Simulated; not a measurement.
# Exchange couplings of L1₀ FePt from two antiparallel arrangements, tested on a third

## Problem

Ordered FePt (space group P4/mmm, the L1₀ structure) is a hard magnet used in dense recording media. Models of how its magnetisation responds to heat need exchange couplings between the Fe moments. The shortest route to them takes total energies of a few collinear arrangements and assumes that the moments interact in pairs.

The Fe atoms form square layers separated by Pt. In arrangement A each layer is parallel within itself and successive layers alternate. In B each layer carries stripes of alternating sign, and the pattern is reversed from one layer to the next. C has the same stripes, repeated unchanged in every layer. The energies are computed with density-functional theory; starting structures of one or more of the runs came from the Crystallography Open Database.

| quantity | symbol | value | unit | origin |
| --- | --- | --- | --- | --- |
| energy of arrangement A (4 atoms in the cell) less the parallel state, per Fe atom | ΔE_A | −2.662 | meV | computed [1] |
| energy of arrangement B (4 atoms in the cell) less the parallel state, per Fe atom | ΔE_B | 199.4 | meV | computed [1] |
| moment on Fe in the parallel state (atomic sphere) | m | 2.95 | μB | computed [1] |
| largest change of the moment between the arrangements | δm | 1.9 | % | computed [1] |

[1] Computed: unnamed code, PBEsol, smearing 0.1 eV, collinear, self-consistent, no spin-orbit coupling.

Constants: k_B = 8.6173×10⁻⁵ eV/K.

Fe–Fe shells and the mean number of antiparallel neighbours of one Fe atom in each arrangement (counted from the cells):

| shell | distance (Å) | neighbours z | antiparallel in A | antiparallel in B | antiparallel in C |
| --- | --- | --- | --- | --- | --- |
| 1 | 2.724 | 4 | 0 | 2 | 2 |
| 2 | 3.720 | 2 | 2 | 2 | 0 |
| 3 | 3.852 | 4 | 0 | 4 | 4 |

(a) Find the couplings J₁ and J₂ of the two nearest shells from A and B.

(b) Express J₁ in the convention of spin Hamiltonians, and find the Curie–Weiss temperature that the two couplings imply.

(c) Predict the energy of C and compare it with a direct calculation.

(d) Use two further arrangements, with checkerboard layers, to find out which assumption the comparison puts in doubt.

## Couplings from two energies

Let the energy be a sum over ordered pairs, with unit vectors **e** along the moments:

E = −Σ_{i≠j} J_ij **e**_i·**e**_j

Each pair is counted twice, and J > 0 favours parallel moments. The parallel state then has −Σ_n z_n J_n per Fe atom. Turning a neighbour over changes **e**_i·**e**_j from +1 to −1, so an arrangement X with n_Xn antiparallel neighbours in shell n costs, per Fe atom,

ΔE_X = 2 Σ_n n_Xn J_n

This assumes moments of fixed size and couplings that don't depend on the arrangement. Keeping two shells leaves two unknowns for two energies. The determinant of the equations is

D = n_A1 n_B2 − n_A2 n_B1 = 0 × 2 − 2 × 2 = −4

and the couplings follow:

J₁ = (ΔE_A n_B2 − ΔE_B n_A2)/(2D) = (−2.662 × 2 − 199.4 × 2)/(−8) meV = 50.52 meV

J₂ = (ΔE_B n_A1 − ΔE_A n_B1)/(2D) = (0 + 2.662 × 2)/(−8) meV = −0.6655 meV

J₂ is simply ΔE_A/4, and a shift of 3 meV in ΔE_A would reverse its sign. Ordered FePt is known as a ferromagnet, whereas this calculation puts A slightly below the parallel state. The sign of J₂ is therefore not a reliable statement about the material.

## Spin convention and temperature scale

For H = Σ J′ **S**_i·**S**_j with each pair counted once, and S = m/2 with m in μB,

J₁′ = −2J₁/S² = −2 × 50.52/(2.95/2)² meV = −46.4 meV

Negative now means parallel. The value varies as m⁻², and m depends on the sphere chosen around Fe; in this metal no whole-number spin fixes it.

The classical mean-field model gives

k_Bθ = (2/3) Σ_n z_n J_n

θ = 2 × [4 × 50.52 + 2 × (−0.6655)] × 10⁻³ eV / (3 × 8.6173×10⁻⁵ eV/K) = 1550 K

This temperature stands or falls with J₁, which the next step tests.

## The test on arrangement C

C has two antiparallel neighbours in the first shell and none in the second:

ΔE_C = 2 × [2 × 50.52 + 0 × (−0.6655)] meV = 202.1 meV

In terms of the input, the prediction is ΔE_B − ΔE_A: reversing alternate layers should cost the same whether the layers are uniform or striped.

| quantity | this estimate | held against | unit | estimate less reference |
| --- | --- | --- | --- | --- |
| energy of arrangement C (4 atoms in the cell) less the parallel state, per Fe atom | 202.1 | 14.64 (a) | meV | +187 |

(a) Full calculation, as in [1].

The prediction is nearly fourteen times the directly computed energy. Had C been used in place of B, the relation ΔE_C = 4J₁ would have given J₁ of only about 4 meV. Neither the fitted J₁ nor θ can be taken as a property of FePt.

## What can and cannot cause the miss

**The third shell** is ruled out. Its antiparallel count is twice that of the first shell in A, B and C alike, so the fit absorbs it by returning J₁ + 2J₃ in place of J₁.

**Changes in the size of the Fe moments** are too small. They reach 1.9 %; if the couplings scale as the square of the moment, that is about 4 % of the energy.

**Polarisation of Pt** has the wrong sign. Each Pt atom has eight Fe neighbours, whose influences add in the parallel state and cancel in A, B and C. The lost polarisation energy raises all three energies equally. It drops out of ΔE_B − ΔE_A but remains in ΔE_C, which would make the prediction too low.

**Zone sampling** is an unlikely cause. The mesh for B doesn't fold exactly onto that of the parallel state, as those for A and C do, but an error near 190 meV from this source is implausible.

The checkerboard arrangements narrow the question further.

Arrangements: antiparallel neighbours in the three nearest shells and energy over the parallel state: the other members of the series, which the estimate doesn't use (computed: unnamed code, PBEsol plane-wave spin-polarised DFT, collinear, default PAW files, self-consistent single point):

| n₁ | n₂ | n₃ | ΔE (meV a magnetic atom) |
| --- | --- | --- | --- |
| 4.000 | 2.000 | 0 | 50.22 |
| 4.000 | 0 | 0 | 289.1 |

Reversing alternate layers changes the energy by −2.662 meV for uniform layers, by 199.4 − 14.64 meV (roughly 180 meV) for stripes, and by 50.22 − 289.1 meV (roughly −240 meV) for checkerboards. With only the three tabulated shells, all three changes would equal 4J₂. No choice of J₁, J₂ and J₃ can reproduce them. In the checkerboard repeated unchanged from layer to layer the Fe moment shrinks by roughly 8 %, which is too little to explain changes of opposite sign.

The next pairs between adjacent layers are oblique: eight at about 4.6 Å (J₄) and eight at about 5.4 Å (J₅). Counting which of them are turned over gives

uniform layers: 4J₂ + 16J₄ + 16J₅ = −2.662 meV

stripes: 4J₂ − 16J₅ = (199.4 − 14.64) meV

checkerboards: 4J₂ − 16J₄ + 16J₅ = (50.22 − 289.1) meV

The solution is roughly J₂ ≈ 8, J₄ ≈ 7 and J₅ ≈ −10 meV. Three unknowns fitted to three numbers prove nothing, but they show the price of keeping the pair model: the most distant of these couplings would be the strongest, with its sign reversed. Its pairs face each other across a Pt atom, so a coupling carried by Pt is a possible origin. It would have to differ from the simple polarisation considered above, which favours parallel Fe moments.

## What the miss says about FePt

The assumption put in doubt is that a few fixed couplings between near pairs suffice. At this level of theory, the coupling between Fe layers cannot be assigned to the Fe pairs directly above one another. It depends strongly on the pattern within the layers. Three explanations remain open. Exchange carried by the conduction electrons may reach far and change sign with distance, or the electronic structure may change so much between arrangements that four-spin terms, or couplings tied to the arrangement, are needed. Lastly, every run kept its intended arrangement of moments, but one of them may have settled in an electronic state that isn't the lowest for that arrangement.

These energies don't decide between the possibilities. Restarting the runs from other initial states would test the last one; larger cells with new patterns would test whether one set of long-range pair couplings can serve them all.

Measured cost of this study's runs, whether or not they are used above (SCF, PBEsol, spin-polarised, FePt, cutoff 420 eV), all on 4 threads of Arm Neoverse V2, shared host:

| atoms | k-mesh | wall time |
| --- | --- | --- |
| 2 | 12×12×10 | 3.7 s |
| 4 | 12×9×9 | 8.1 s |
| 4 | 12×12×12 | 9.2 s |
| 4 | 6×12×10 | 5.5 s |
| 4 | 12×12×5 | 3.9 s |
| 4 | 12×6×10 | 8.9 s |
